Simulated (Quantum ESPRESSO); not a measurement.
# Be2C (Fm-3m): a volume series of phonon spectra, part 2 of 10

Wanted: mode Grüneisen parameters of Be2C and a free-energy fit over volumes.

Measurements to reproduce:
- heat capacity C_P per formula unit 43.3 J/mol/K near room temperature (given in “High-Throughput Prediction of Finite-Temperature Properties using the Quasi-Harmonic Approximation”, 2016, arXiv:1603.06924)

Quantum ESPRESSO 7.5; DFT PBE+D3(BJ), scalar-relativistic, plane waves, GBRV ultrasoft pseudopotentials.

So far. Step 2 (A first coarse run): The start is under -7.3 GPa at this level and looks like an insulator or semiconductor on this mesh.

The database entry behind the starting cell differs from later determinations by our own check (0.1 to 0.3 % short, probably kX units), so it need not match the best structure at ambient conditions.

## (3) Relaxation

Phonons are second derivatives about a minimum, so cell and atoms are relaxed first, inside the symmetry of the start.

Input file relax.in:

```
&CONTROL
  calculation   = 'vc-relax'
  prefix        = 'x'
  outdir        = './tmp'
  pseudo_dir    = './pseudo'
  tprnfor       = .true.
  tstress       = .true.
  forc_conv_thr = 2.0d-05
  etot_conv_thr = 1.0d-07
  nstep         = 40
/
&SYSTEM
  ibrav           = 0
  nat             = 3
  ntyp            = 2
  ecutwfc         = 45.0
  ecutrho         = 270.0
  occupations     = 'fixed'
  nbnd            = 8
  vdw_corr        = 'grimme-d3'
  dftd3_version   = 4
  dftd3_threebody = .false.
/
&ELECTRONS
  conv_thr         = 1.0d-11
  mixing_beta      = 0.7
  electron_maxstep = 100
/
&IONS
/
&CELL
  press_conv_thr = 0.1
/
ATOMIC_SPECIES
 Be      9.0122  Be.upf
 C      12.0110  C.upf
CELL_PARAMETERS angstrom
     0.000000000    2.165000000    2.165000000
     2.165000000    0.000000000    2.165000000
     2.165000000    2.165000000    0.000000000
ATOMIC_POSITIONS crystal
 Be     0.250000000   0.250000000   0.250000000
 Be     0.750000000   0.750000000   0.750000000
 C      0.000000000   0.000000000   0.000000000
K_POINTS automatic
 12 12 12 0 0 0
```

The run is started by

```sh
$ OMP_NUM_THREADS=1 mpirun -n 4 pw.x -nk 4 -in relax.in > relax.out
```

What it wrote:

```text
[banner, memory and clock lines left out]
Program PWSCF v.7.5

     Message from routine setup:
     using ibrav=0 with symmetry is DISCOURAGED, use correct ibrav instead

     G-vector sticks info

     bravais-lattice index     =            0
     lattice parameter (alat)  =       5.7859  a.u.
     unit-cell volume          =     136.9621 (a.u.)^3
     number of atoms/cell      =            3
     number of atomic types    =            2
     number of electrons       =        12.00
     number of Kohn-Sham states=            8
     kinetic-energy cutoff     =      45.0000  Ry
     charge density cutoff     =     270.0000  Ry
     scf convergence threshold =      1.0E-11
     mixing beta               =       0.7000
     number of iterations used =            8  plain     mixing
     energy convergence thresh.=      1.0E-07
     force convergence thresh. =      2.0E-05
     press convergence thresh. =      1.0E-01
     Exchange-correlation= SLA  PW   PBE  PBE
                           (   1   4   3   4   0   0   0)
     nstep                     =           40

     celldm(1)=   5.785911  celldm(2)=   0.000000  celldm(3)=   0.000000
     celldm(4)=   0.000000  celldm(5)=   0.000000  celldm(6)=   0.000000

     crystal axes: (cart. coord. in units of alat)
               a(1) = (   0.000000   0.707107   0.707107 )
               a(2) = (   0.707107   0.000000   0.707107 )
               a(3) = (   0.707107   0.707107   0.000000 )

     reciprocal axes: (cart. coord. in units 2 pi/alat)
               b(1) = ( -0.707107  0.707107  0.707107 )
               b(2) = (  0.707107 -0.707107  0.707107 )
               b(3) = (  0.707107  0.707107 -0.707107 )

     PseudoPot. # 1 for Be read from file:
     ./pseudo/Be.upf
     Pseudo is Ultrasoft, Zval =  4.0
     Using radial grid of  769 points,  6 beta functions with:
                l(1) =   0
                l(2) =   0
                l(3) =   0
                l(4) =   1
                l(5) =   1
                l(6) =   2
     Q(r) pseudized with 10 coefficients,  rinner =    1.000   1.000   1.000
                                                       1.000   1.000

     PseudoPot. # 2 for C  read from file:
     ./pseudo/C.upf
     Pseudo is Ultrasoft + core correction, Zval =  4.0
     Using radial grid of  721 points,  4 beta functions with:
                l(1) =   0
                l(2) =   0
                l(3) =   1
                l(4) =   1
     Q(r) pseudized with  8 coefficients,  rinner =    1.100   1.100   1.100

     atomic species   valence    mass     pseudopotential
     Be                4.00     9.01220     Be( 1.00)
     C                 4.00    12.01100     C ( 1.00)

     48 Sym. Ops., with inversion, found

   Cartesian axes

     site n.     atom                  positions (alat units)
         1        Be     tau(   1) = (   0.3535534   0.3535534   0.3535534  )
         2        Be     tau(   2) = (   1.0606602   1.0606602   1.0606602  )
         3        C      tau(   3) = (   0.0000000   0.0000000   0.0000000  )

     DFT-D3 Dispersion Correction (no 3-body):
       Reference C6 values for interpolation:

         atom   Coordination number   C6
         Be         0.000           514.97
         Be         0.981           271.69
         Be         1.970           110.27
         C          0.000            98.23
         C          0.987            86.49
         C          1.998            58.72
         C          2.999            51.56
         C          3.984            36.41

       Values used:

         atom   Coordination number  R0_AB[au]  C6      C8
         Be        10.142            2.927    110.27   4913.22
         Be        10.142            2.927    110.27   4913.22
         C          7.824            2.750     36.41   1053.14

         Molecular C6 ( Ry / a.u.^6 ) =       716.56

     number of k points=    72
                       cart. coord. in units 2pi/alat
        k(    1) = (   0.0000000   0.0000000   0.0000000), wk =   0.0011574
        k(    2) = (   0.0589256   0.0589256  -0.0589256), wk =   0.0092593
        k(    3) = (   0.1178511   0.1178511  -0.1178511), wk =   0.0092593
        k(    4) = (   0.1767767   0.1767767  -0.1767767), wk =   0.0092593
        k(    5) = (   0.2357023   0.2357023  -0.2357023), wk =   0.0092593
        k(    6) = (   0.2946278   0.2946278  -0.2946278), wk =   0.0092593
        k(    7) = (  -0.3535534  -0.3535534   0.3535534), wk =   0.0046296
        k(    8) = (   0.1178511   0.0000000  -0.0000000), wk =   0.0069444
        k(    9) = (   0.1767767   0.0589256  -0.0589256), wk =   0.0277778
        k(   10) = (   0.2357023   0.1178511  -0.1178511), wk =   0.0277778
        k(   11) = (   0.2946278   0.1767767  -0.1767767), wk =   0.0277778
        k(   12) = (   0.3535534   0.2357023  -0.2357023), wk =   0.0277778
        k(   13) = (  -0.2946278  -0.4124790   0.4124790), wk =   0.0277778
        k(   14) = (  -0.2357023  -0.3535534   0.3535534), wk =   0.0277778
        k(   15) = (  -0.1767767  -0.2946278   0.2946278), wk =   0.0277778
        k(   16) = (  -0.1178511  -0.2357023   0.2357023), wk =   0.0277778
[...]
Dense  grid:    10177 G-vectors     FFT dimensions: (  32,  32,  32)

     Smooth grid:     5601 G-vectors     FFT dimensions: (  25,  25,  25)

     Initial potential from superposition of free atoms

     starting charge      11.9996, renormalised to      12.0000
     Starting wfcs are   14 randomized atomic wfcs

     per-process dynamical memory:    23.2 Mb

     Self-consistent Calculation

     iteration #  1     ecut=    45.00 Ry     beta= 0.70
     Davidson diagonalization with overlap
     ethr =  1.00E-02,  avg # of iterations =  2.0

     total energy              =     -68.01055411 Ry
     estimated scf accuracy    <       0.25827859 Ry

     iteration #  2     ecut=    45.00 Ry     beta= 0.70
     Davidson diagonalization with overlap
     ethr =  2.15E-03,  avg # of iterations =  2.2

     total energy              =     -68.08984819 Ry
     estimated scf accuracy    <       0.09439510 Ry

     iteration #  3     ecut=    45.00 Ry     beta= 0.70
     Davidson diagonalization with overlap
     ethr =  7.87E-04,  avg # of iterations =  2.0

     total energy              =     -68.10298105 Ry
     estimated scf accuracy    <       0.00159477 Ry

     iteration #  4     ecut=    45.00 Ry     beta= 0.70
     Davidson diagonalization with overlap
     ethr =  1.33E-05,  avg # of iterations =  4.1

     total energy              =     -68.10355516 Ry
     estimated scf accuracy    <       0.00104602 Ry

[...]
atom   Coordination number   C6
         Be         0.000           514.97
         Be         0.981           271.69
         Be         1.970           110.27
         C          0.000            98.23
         C          0.987            86.49
         C          1.998            58.72
         C          2.999            51.56
         C          3.984            36.41

       Values used:

         atom   Coordination number  R0_AB[au]  C6      C8
         Be        10.373            2.927    110.27   4913.22
         Be        10.373            2.927    110.27   4913.22
         C          7.902            2.750     36.41   1053.14

         Molecular C6 ( Ry / a.u.^6 ) =       716.56

     number of k points=    72
                       cart. coord. in units 2pi/alat
[...]
k(   65) = (  -0.2385787  -0.4771575   0.7157362), wk =   0.0277778
        k(   66) = (  -0.1789341  -0.4175128   0.6560915), wk =   0.0555556
        k(   67) = (  -0.1192894  -0.3578681   0.5964469), wk =   0.0277778
        k(   68) = (  -0.1192894  -0.4771575   0.7157362), wk =   0.0277778
        k(   69) = (  -0.0596447  -0.4175128   0.6560915), wk =   0.0555556
        k(   70) = (   0.0000000  -0.3578681   0.5964469), wk =   0.0277778
        k(   71) = (  -0.7157362   0.2385787   0.0000000), wk =   0.0138889
        k(   72) = (  -0.7157362   0.3578681  -0.0000000), wk =   0.0069444

     Dense  grid:     9841 G-vectors     FFT dimensions: (  30,  30,  30)

     Smooth grid:     5329 G-vectors     FFT dimensions: (  25,  25,  25)

     Initial potential from superposition of free atoms

     starting charge      11.9996, renormalised to      12.0000
     Starting wfcs are   14 randomized atomic wfcs

     per-process dynamical memory:    29.6 Mb

     Self-consistent Calculation

[...]
c_bands:  1 eigenvalues not converged
[...]
total energy              =     -68.10488199 Ry
[...]
iteration #  8     ecut=    45.00 Ry     beta= 0.70
     Davidson diagonalization with overlap
     ethr =  6.31E-09,  avg # of iterations =  2.0

     total energy              =     -68.10488212 Ry
     estimated scf accuracy    <          1.4E-09 Ry

     iteration #  9     ecut=    45.00 Ry     beta= 0.70
     Davidson diagonalization with overlap
     ethr =  1.16E-11,  avg # of iterations =  3.5

     total energy              =     -68.10488212 Ry
     estimated scf accuracy    <          9.7E-11 Ry

     iteration # 10     ecut=    45.00 Ry     beta= 0.70
     Davidson diagonalization with overlap
     ethr =  8.06E-13,  avg # of iterations =  3.4

     total energy              =     -68.10488212 Ry
     estimated scf accuracy    <          8.6E-10 Ry

     iteration # 11     ecut=    45.00 Ry     beta= 0.70
     Davidson diagonalization with overlap
     ethr =  8.06E-13,  avg # of iterations =  3.1

     total energy              =     -68.10488212 Ry
     estimated scf accuracy    <          7.8E-13 Ry

     iteration # 12     ecut=    45.00 Ry     beta= 0.70
     Davidson diagonalization with overlap
     ethr =  1.00E-13,  avg # of iterations =  1.3

     total energy              =     -68.10488212 Ry
     estimated scf accuracy    <          2.9E-13 Ry

     iteration # 13     ecut=    45.00 Ry     beta= 0.70
     Davidson diagonalization with overlap
     ethr =  1.00E-13,  avg # of iterations =  1.0

     total energy              =     -68.10488212 Ry
     estimated scf accuracy    <          1.3E-13 Ry

     iteration # 14     ecut=    45.00 Ry     beta= 0.70
     Davidson diagonalization with overlap
     ethr =  1.00E-13,  avg # of iterations =  1.0

     total energy              =     -68.10488212 Ry
     estimated scf accuracy    <          3.0E-13 Ry

     iteration # 15     ecut=    45.00 Ry     beta= 0.70
     Davidson diagonalization with overlap
     ethr =  1.00E-13,  avg # of iterations =  1.0

     End of self-consistent calculation

          k = 0.0000 0.0000 0.0000 (   645 PWs)   bands (ev):

[...]
k = 0.0000-0.2386 0.2386 (   662 PWs)   bands (ev):

[...]
k = 0.4772 0.1193-0.1193 (   671 PWs)   bands (ev):

[...]
k = 0.4772 0.0000-0.0000 (   680 PWs)   bands (ev):

[...]
k = 0.5368 0.0596-0.0596 (   678 PWs)   bands (ev):

[...]
k = 0.5964-0.0000 0.0000 (   676 PWs)   bands (ev):

[...]
k = 0.0000-0.5964 0.5964 (   678 PWs)   bands (ev):

[...]
k = 0.2386 0.1193 0.0000 (   675 PWs)   bands (ev):

[...]
k = 0.2982 0.1789-0.0596 (   666 PWs)   bands (ev):

[...]
k = 0.3579 0.2386-0.1193 (   669 PWs)   bands (ev):

[...]
k = 0.3579 0.1193-0.0000 (   668 PWs)   bands (ev):

[...]
k = 0.4175 0.1789-0.0596 (   672 PWs)   bands (ev):

[...]
k = 0.0000-0.2386 0.3579 (   667 PWs)   bands (ev):

[...]
k = 0.4772 0.1193-0.0000 (   673 PWs)   bands (ev):

[...]
k =-0.1193-0.5964 0.7157 (   674 PWs)   bands (ev):

[...]
k =-0.0596-0.5368 0.6561 (   681 PWs)   bands (ev):

[...]
k =-0.0000-0.4772 0.5964 (   684 PWs)   bands (ev):

[...]
k =-0.7157 0.1193 0.0000 (   674 PWs)   bands (ev):

[...]
k =-0.2386-0.4772 0.7157 (   670 PWs)   bands (ev):

   -88.8321 -88.8180  -2.0522   4.0332   5.6188   7.0439  15.5803  17.7999

          k =-0.1789-0.4175 0.6561 (   675 PWs)   bands (ev):

   -88.8287 -88.8214  -1.4034   3.2076   5.3341   6.3976  15.8889  18.0358

          k =-0.1193-0.3579 0.5964 (   682 PWs)   bands (ev):

   -88.8250 -88.8250  -1.0859   2.7811   5.3616   6.0852  15.9845  17.9292

          k =-0.1193-0.4772 0.7157 (   676 PWs)   bands (ev):

   -88.8295 -88.8205  -1.2159   3.7437   5.1530   5.4166  14.8506  18.1956

          k =-0.0596-0.4175 0.6561 (   679 PWs)   bands (ev):

   -88.8268 -88.8231  -0.8661   3.5075   4.6323   5.2692  15.6280  19.0903

          k = 0.0000-0.3579 0.5964 (   682 PWs)   bands (ev):

   -88.8259 -88.8240  -0.9521   3.3443   4.6036   5.6976  16.0933  18.5416

          k =-0.7157 0.2386 0.0000 (   682 PWs)   bands (ev):

   -88.8285 -88.8214  -0.8336   4.0090   4.3830   4.9939  14.6086  18.3373

          k =-0.7157 0.3579-0.0000 (   684 PWs)   bands (ev):

   -88.8250 -88.8250  -0.7358   4.0377   4.4666   4.4666  16.3109  18.9324

     highest occupied, lowest unoccupied level (ev):    10.4944   11.6837

!    total energy              =     -68.10488212 Ry
     estimated scf accuracy    <          5.4E-16 Ry

     The total energy is the sum of the following terms:
     one-electron contribution =     -26.45120498 Ry
     hartree contribution      =      10.32921810 Ry
     xc contribution           =     -14.02506743 Ry
     ewald contribution        =     -37.88644825 Ry
     DFT-D3 Dispersion         =      -0.07137955 Ry

     convergence has been achieved in  15 iterations

     Forces acting on atoms (cartesian axes, Ry/au):

     atom    1 type  1   force =     0.00000000    0.00000000    0.00000000
     atom    2 type  1   force =     0.00000000   -0.00000000   -0.00000000
     atom    3 type  2   force =    -0.00000000    0.00000000   -0.00000000

     Total force =     0.000000     Total SCF correction =     0.000000

     Computing stress (Cartesian axis) and pressure

          total   stress  (Ry/bohr**3)                   (kbar)     P=       -0.49
  -0.00000330   0.00000000   0.00000000           -0.49        0.00        0.00
  -0.00000000  -0.00000330   0.00000000           -0.00       -0.49        0.00
   0.00000000   0.00000000  -0.00000330            0.00        0.00       -0.49

     XML data file, charge density, pseudopotentials, collected wavefunctions
```

Run time: 9 s. Hardware: 4 MPI ranks of Arm Neoverse V2, shared host; 36 s of CPU time.

Step by step:

```
step  energy less that of the first step (eV)  largest force (eV/Å)  volume (Å³)
   1                                   0.0000                0.0000        20.30
   2                                  -0.0171                0.0000        19.54
   3                                  -0.0171                0.0000        19.57
   4                                  -0.0171                0.0000        19.57
   5                                  -0.0165                0.0000        19.57
```

```
conventional cell, symmetrised  before  after  change
                         a (Å)   4.330  4.278  -1.2 %
                         b (Å)   4.330  4.278  -1.2 %
                         c (Å)   4.330  4.278  -1.2 %
              volume (Å³/atom)    6.77   6.52  -3.6 %
```

The relaxed structure:

```
CELL_PARAMETERS angstrom
0.00000 2.13890 2.13890
2.13890 0.00000 2.13890
2.13890 2.13890 0.00000
ATOMIC_POSITIONS crystal
Be 0.25000 0.25000 0.25000
Be 0.75000 0.75000 0.75000
C 0.00000 0.00000 0.00000
```

This step gave:

* volume per atom: 6.523 Å³
* pressure: -0.04900 GPa
* gap on the k-mesh: 1.189 eV

After the last step pw.x solved the final cell once more on a basis chosen for it, which moves the energy without moving the atoms.

(Part 2 of 10 ends here.)

[Logs are printed without paths, hosts, clocks, repeated set-up lines and the standing remarks that a program may print on its own settings, such as how far it seeks lower states.]

[Hosts, paths, dates, database ids (printed as entryN), source tags and the programs' standing remarks are cut or masked in the printed files.]

[A step with changed settings may run another functional than the one named; its input shows which.]

[Of the runs on displaced cells, only some may be shown.]
